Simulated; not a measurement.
# Angle-resolved view of monolayer EuI2, part 2 of 2

Aim: the bands that angle-resolved photoemission would see on monolayer EuI2, and the vacuum level.

DFT, PBEsol+U, plane-wave PAW, default files, scalar-relativistic (the session's first sound run).

So far, gap on the k-mesh (eV): step 3 (relaxation) 3.30; step 4 (layer-resolved bands, DOS and potential) 3.23.

## Step 5: With spin–orbit coupling

This step: DFT, PBEsol+U, plane-wave PAW, default files, with spin-orbit coupling.

Spin–orbit coupling splits and shifts levels of heavy atoms, so the bands are solved again with spinors.

File input.yaml:

```yaml
crystal:
  lattice:
    - [4.8875, 0.0, 0.0]
    - [0.0, 8.3697, 0.0]
    - [0.0, 0.0, 18.3929139]
  atoms:
    - { symbol: I, position: [0.25, 0.3876567771, 0.5920459964] }
    - { symbol: I, position: [0.25, 0.8630849579, 0.5920262145] }
    - { symbol: Eu, position: [0.75, 0.625258265, 0.5366722966], spin: 7.0, spin_axis: [0, 0, 1] }
    - { symbol: Eu, position: [0.25, 0.125258265, 0.4633277034], spin: 7.0, spin_axis: [0, 0, 1] }
    - { symbol: I, position: [0.75, 0.3630849579, 0.4079737855] }
    - { symbol: I, position: [0.75, 0.8876567771, 0.4079540036] }
magnetization:
  noncollinear: true
  spin_orbit: true
kpoints:
  mp_grid: { grid: [6, 4, 1] }
  band_path:
    path:
      - [0.5, 0.0, 0.0]
      - [0.0, 0.0, 0.0]
      - [0.0, 0.5, 0.0]
      - [0.5, 0.5, 0.0]
      - [0.5, 0.0, 0.0]
    npoints: 15
scf:
  occupations: { method: fermi_dirac, width: 0.02 }
  n_extra_bands: 32
hamiltonian:
  xc: pbesol
  pseudopotentials: { kind: paw_fr }
  hubbard:
    projectors: ortho-atomic
    sites: [{ species: Eu, l: f, u_eff: 6 }]
output:
  forces: true
  write_potential: true
  volumetric_format: []
  fatbands: true
```

Run with:

```
> dft run input.yaml --threads 8 --pin off --max-ram 20480MiB --backend cpu --events-out ev --progress --plain --runs-dir out
```

It took 15 min on 8 threads of Arm Neoverse V1, shared host; peak memory 16 GiB; 2 h of CPU time.

This step gave:

```
free energy                                                         : -47096.8715 eV
Fermi energy                                                        : -0.5094 eV
magnetization                                                       : 13.92 μB
absolute magnetization                                              : 14.23 μB
symmetry operations                                                 : 2
gap on the k-mesh                                                   : 3.072 eV
gap on the path                                                     : 3.067 eV
least direct gap on the path                                        : 3.235 eV
valence top on path                                                 : 0 eV
ionisation potential, upper face                                    : 5.905 eV
upper vacuum level less the lowest empty level (Kohn–Sham affinity) : 2.834 eV
ionisation potential, lower face                                    : 5.905 eV
```

The electronic bands at the labelled points (eV, zero at the valence-band maximum; v1 is the highest filled band, c1 the lowest empty one):

```tsv
point	v4	v3	v2	v1
X	-0.33	-0.33	-0.26	-0.26
0.53 of the way	-0.26	-0.26	-0.19	-0.09
Γ	-0.20	-0.18	-0.09	0.00
0.53 of the way	-0.35	-0.24	-0.19	-0.12
Y	-0.32	-0.32	-0.20	-0.20
0.47 of the way	-0.37	-0.37	-0.24	-0.24
S	-0.40	-0.40	-0.35	-0.35
0.53 of the way	-0.37	-0.37	-0.33	-0.32
X	-0.33	-0.33	-0.26	-0.26
```

The two runs compared:

```tsv
quantity	this run	base run	difference
ionisation potential, upper face (eV)	5.9054	6.0636	-0.158
upper vacuum level less the lowest empty level (Kohn–Sham affinity) (eV)	2.8338	2.8381	-0.00430
gap on the k-mesh (eV)	3.0716	3.2255	-0.154
```

The two runs differ clearly in the gap on the k-mesh: 3.07 eV against 3.23 eV.

## Step 6: Maps in the surface zone

This step: DFT, PBEsol+U, plane-wave PAW, default files, scalar-relativistic.

Analysers record intensity over the zone at fixed energy, so the same weights are taken on a square grid of wave vectors.

File input.yaml:

```yaml
crystal:
  lattice:
    - [4.8875, 0.0, 0.0]
    - [0.0, 8.3697, 0.0]
    - [0.0, 0.0, 18.3929139]
  atoms:
    - { symbol: I, position: [0.25, 0.3876567771, 0.5920459964] }
    - { symbol: I, position: [0.25, 0.8630849579, 0.5920262145] }
    - { symbol: Eu, position: [0.75, 0.625258265, 0.5366722966], spin: 7.0 }
    - { symbol: Eu, position: [0.25, 0.125258265, 0.4633277034], spin: 7.0 }
    - { symbol: I, position: [0.75, 0.3630849579, 0.4079737855] }
    - { symbol: I, position: [0.75, 0.8876567771, 0.4079540036] }
magnetization:
  spin_polarized: true
kpoints:
  mp_grid: { grid: [6, 4, 1] }
scf:
  occupations: { method: fermi_dirac, width: 0.02 }
  n_extra_bands: 16
hamiltonian:
  xc: pbesol
  pseudopotentials: { kind: paw }
  hubbard:
    projectors: ortho-atomic
    sites: [{ species: Eu, l: f, u_eff: 6 }]
output:
  forces: true
  write_potential: true
  volumetric_format: []
  eigenstates:
    kpoints:
      - [0.3800378, -0.0616671, 0.0]
      - [0.4575331, -0.0616671, 0.0]
      - [-0.4649717, -0.0616671, 0.0]
      - [-0.3874764, -0.0616671, 0.0]
      - [-0.3099811, -0.0616671, 0.0]
      - [-0.2324858, -0.0616671, 0.0]
      # [... 73 more points ...]
      - [-0.0774953, 0.0, 0.0]
      - [0.0, 0.0, 0.0]
    e_range: [-3.0, 1.5]
    unfold:
      supercell_matrix: [[1, 0, 0], [0, 1, 0], [0, 0, 1]]
      layers: { axis: 3, edges: [0.190479, 0.440556, 0.532502, 0.532602, 0.80952] }
```

Wall time 3.7 min (8 threads); peak memory 6.6 GiB.

Numbers from this step:

```
free energy                                                         : -47066.9090 eV
Fermi energy                                                        : -0.5866 eV
magnetization                                                       : 14.00 μB
absolute magnetization                                              : 14.31 μB
symmetry operations                                                 : 4
gap on the k-mesh                                                   : 3.226 eV
ionisation potential, upper face                                    : 6.064 eV
upper vacuum level less the lowest empty level (Kohn–Sham affinity) : 2.838 eV
ionisation potential, lower face                                    : 6.064 eV
```

A(k, E = -0.30 eV), top over kx and ky. Zero: valence-band maximum; centre [0, 0, 0]; axes [1, 0, 0], [0, 1, 0].

Ten even steps from '0' (4.14 eV⁻¹) to '9' (5.50 eV⁻¹):
```
87789988888998778
87789988888998778
65467766666776456
21123344444332112
00001123432110000
10012233433221001
43345555555554334
86689877677898668
97789998889998779
86689877677898668
43345555555554334
10012233433221001
00001123432110000
21123344444332112
65467766666776456
87789988888998778
87789988888998778
```
Columns: kx (Å⁻¹) from -0.797 to 0.797; rows upwards: ky (Å⁻¹) from -0.797 to 0.797.

A(k, E = -0.80 eV), top over kx and ky. Zero: valence-band maximum; centre [0, 0, 0]; axes [1, 0, 0], [0, 1, 0].

Ten even steps from '_' (5.56 eV⁻¹) to '@' (7.32 eV⁻¹):
```
**####**==::::------::::==**####**
**####**==::----------::==**####**
##@@@@%%**++++******++++**%%@@@@##
++####++====++##%%##++====++####++
..----..____..==++==..____..----..
::==++--....::++**++::....--++==::
%%@@@@%%****##@@@@@@##****%%@@@@%%
**%%%%**==----======----==**%%%%**
**####**--::::------::::--**####**
**%%%%**==----======----==**%%%%**
%%@@@@%%****##@@@@@@##****%%@@@@%%
::==++--....::++**++::....--++==::
..----..____..==++==..____..----..
++####++====++##%%##++====++####++
##@@@@%%**++++******++++**%%@@@@##
**####**==::----------::==**####**
**####**==::::------::::==**####**
```
Columns: kx (Å⁻¹) from -0.797 to 0.797; rows upwards: ky (Å⁻¹) from -0.797 to 0.797.

Levels are drawn here with a half width of 0.2 eV, so heights of A(k,E) don't compare between steps with other widths.

In the map at -0.30 eV the intensity peaks 0.40 Å⁻¹ from the map's centre (the map runs past the first zone), and 100 % of the points pass 30 % of that peak; the grid step of 0.10 Å⁻¹ is coarse against sharp contours.

## Step 7: Spin texture

This step: DFT, PBEsol+U, plane-wave PAW, default files, with spin-orbit coupling.

With spinors each state has a spin direction, which spin-resolved photoemission measures; a small grid round the zone centre shows its winding.

File input.yaml:

```yaml
crystal:
  lattice:
    - [4.8875, 0.0, 0.0]
    - [0.0, 8.3697, 0.0]
    - [0.0, 0.0, 18.3929139]
  atoms:
    - { symbol: I, position: [0.25, 0.3876567771, 0.5920459964] }
    - { symbol: I, position: [0.25, 0.8630849579, 0.5920262145] }
    - { symbol: Eu, position: [0.75, 0.625258265, 0.5366722966], spin: 7.0, spin_axis: [0, 0, 1] }
    - { symbol: Eu, position: [0.25, 0.125258265, 0.4633277034], spin: 7.0, spin_axis: [0, 0, 1] }
    - { symbol: I, position: [0.75, 0.3630849579, 0.4079737855] }
    - { symbol: I, position: [0.75, 0.8876567771, 0.4079540036] }
magnetization:
  noncollinear: true
  spin_orbit: true
kpoints:
  mp_grid: { grid: [6, 4, 1] }
  band_path:
    path:
      - [-0.3111479, -0.5328317, 0.0]
      - [-0.2333609, -0.5328317, 0.0]
      - [-0.155574, -0.5328317, 0.0]
      - [-0.077787, -0.5328317, 0.0]
      - [0.0, -0.5328317, 0.0]
      - [0.077787, -0.5328317, 0.0]
      # [... 73 more points ...]
      - [0.2333609, 0.5328317, 0.0]
      - [0.3111479, 0.5328317, 0.0]
    npoints: 1
scf:
  occupations: { method: fermi_dirac, width: 0.02 }
  n_extra_bands: 32
hamiltonian:
  xc: pbesol
  pseudopotentials: { kind: paw_fr }
  hubbard:
    projectors: ortho-atomic
    sites: [{ species: Eu, l: f, u_eff: 6 }]
output:
  forces: true
  write_potential: true
  volumetric_format: []
  fatbands: true
```

Elapsed: 18 min, on 8 threads; peak memory 14 GiB; 2.4 h of CPU time.

This step gave:

```
free energy                                                         : -47096.8715 eV
Fermi energy                                                        : -0.5094 eV
magnetization                                                       : 13.92 μB
absolute magnetization                                              : 14.23 μB
symmetry operations                                                 : 2
gap on the k-mesh                                                   : 3.072 eV
ionisation potential, upper face                                    : 5.905 eV
upper vacuum level less the lowest empty level (Kohn–Sham affinity) : 2.834 eV
ionisation potential, lower face                                    : 5.905 eV
```

Band 101 along the map's middle row and column:

```tsv
kx (1/Å)	ky (1/Å)	E (eV)	<σx>	<σy>	<σz>
0.00	-0.40	-0.20	0.00	0.00	0.95
0.00	-0.30	-0.21	0.00	0.00	0.96
0.00	-0.20	-0.19	0.00	0.00	0.96
0.00	-0.10	-0.13	0.00	0.00	0.96
-0.40	0.00	-0.24	0.00	0.00	0.86
-0.30	0.00	-0.19	0.00	0.00	0.95
-0.20	0.00	-0.14	0.00	0.00	0.97
-0.10	0.00	-0.10	0.00	0.00	0.97
0.00	0.00	-0.09	0.00	0.00	0.98
0.10	0.00	-0.10	0.00	0.00	0.97
0.20	0.00	-0.14	0.00	0.00	0.97
0.30	0.00	-0.19	0.00	0.00	0.95
0.40	0.00	-0.24	0.00	0.00	0.86
0.00	0.10	-0.13	0.00	0.00	0.96
0.00	0.20	-0.19	0.00	0.00	0.96
0.00	0.30	-0.21	0.00	0.00	0.96
0.00	0.40	-0.20	0.00	0.00	0.95
```

Over the map, band 101 has a mean tangential spin of +0.00, a mean radial spin of +0.00 and a mean |σz| of 0.94, mostly out of the plane. Bands are counted by energy, so a crossing mixes characters, and in degenerate pairs only the sum is defined.

## Step 8: Another try

In this try the input is made faulty on purpose, to show what that does.

This step: DFT, PBEsol+U, plane-wave PAW, default files, scalar-relativistic; changed: basis.ecutrho_ratio = 1, scf.max_iter = 75.

File input.yaml:

```yaml
crystal:
  lattice:
    - [4.8875, 0.0, 0.0]
    - [0.0, 8.3697, 0.0]
    - [0.0, 0.0, 18.3929139]
  atoms:
    - { symbol: I, position: [0.25, 0.3876567771, 0.5920459964] }
    - { symbol: I, position: [0.25, 0.8630849579, 0.5920262145] }
    - { symbol: Eu, position: [0.75, 0.625258265, 0.5366722966], spin: 7.0 }
    - { symbol: Eu, position: [0.25, 0.125258265, 0.4633277034], spin: 7.0 }
    - { symbol: I, position: [0.75, 0.3630849579, 0.4079737855] }
    - { symbol: I, position: [0.75, 0.8876567771, 0.4079540036] }
magnetization:
  spin_polarized: true
kpoints:
  mp_grid: { grid: [6, 4, 1] }
scf:
  occupations: { method: fermi_dirac, width: 0.02 }
  n_extra_bands: 16
  max_iter: 75
hamiltonian:
  xc: pbesol
  pseudopotentials: { kind: paw }
  hubbard:
    projectors: ortho-atomic
    sites: [{ species: Eu, l: f, u_eff: 6 }]
output:
  forces: true
  write_potential: true
  volumetric_format: []
  dos:
    projected: true
    de: 0.05
    e_range: [-30, 12]
    method: { smearing: { sigma: 0.12, scheme: gaussian } }
basis:
  ecutrho_ratio: 1
```

It took 42 s on 8 threads; peak memory 2.5 GiB; 5.2 min of CPU time.

The run finished. A setting was moved off its sound value on purpose, so it serves as a test and not as the result.

The fault put into the input: a density cutoff under four times the waves' (basis.ecutrho_ratio = 1).

Side by side:

```tsv
quantity	this run	sound run	difference
free energy (eV)	-47068.34	-47066.91	-1.43
energy at zero smearing (eV)	-47068.34	-47066.91	-1.43
Fermi energy (eV)	-0.55242	-0.58657	0.0342
absolute magnetization (μB)	16.346	14.307	2.04
gap on the k-mesh (eV)	3.1860	3.2255	-0.0395
ionisation potential, upper face (eV)	6.0137	6.0636	-0.0499
upper vacuum level less the lowest empty level (Kohn–Sham affinity) (eV)	2.8277	2.8381	-0.0104
ionisation potential, lower face (eV)	6.0137	6.0636	-0.0499
```

The two runs differ clearly in the absolute magnetization: 16.3 μB against 14.3 μB.

## Step 9: What came out

```
ionisation potential          : 6.06 eV
electron affinity (Kohn–Sham) : 2.84 eV
```

The valence top of monolayer EuI2 lies 6.06 eV below the vacuum and the lowest empty level 2.84 eV without spin–orbit coupling (5.91 and 2.83 eV with it). At 21.2 eV the valence spectrum has its highest listed peaks within 9.65 eV at 1.0 eV (I 5p) and 1.8 eV (I 5p). At 1486.7 eV the valence spectrum has its highest listed peak within 13 eV at 0.5 eV (Eu 4f). The shell named is the one with most of the intensity, cross sections included, not always the one with most states there. In the main run, from 1486.7 eV towards hard X-rays the I 5s share grows by 12 points, as its cross section falls more slowly with photon energy than those of the shells it gains on. With spin-orbit coupling on, the ionisation potential moves from 6.06 to 5.91 eV. The state is magnetic, reached from one typed start. The in-plane lattice is the parent's, not this functional's own, and band edges are sensitive to such strain. Band theory can't give the multiplets or the screened and unscreened peaks that open f shells show in photoemission, so the f part is a rough guide. The affinity uses the Kohn–Sham gap, which is too small, so the true affinity is lower and the true ionisation potential usually higher.

[Logs are printed without paths, hosts, clocks, repeated set-up lines and the standing remarks that a program may print on its own settings, such as how far it seeks lower states.]

[Hosts, paths, dates, database ids (printed as entryN), source tags and the programs' standing remarks are cut or masked in the printed files.]

[Maps of the electrostatic potential energy from the program leave out the sawtooth potential of an applied field or a dipole correction, so their vacuum need not be flat; work functions include it.]
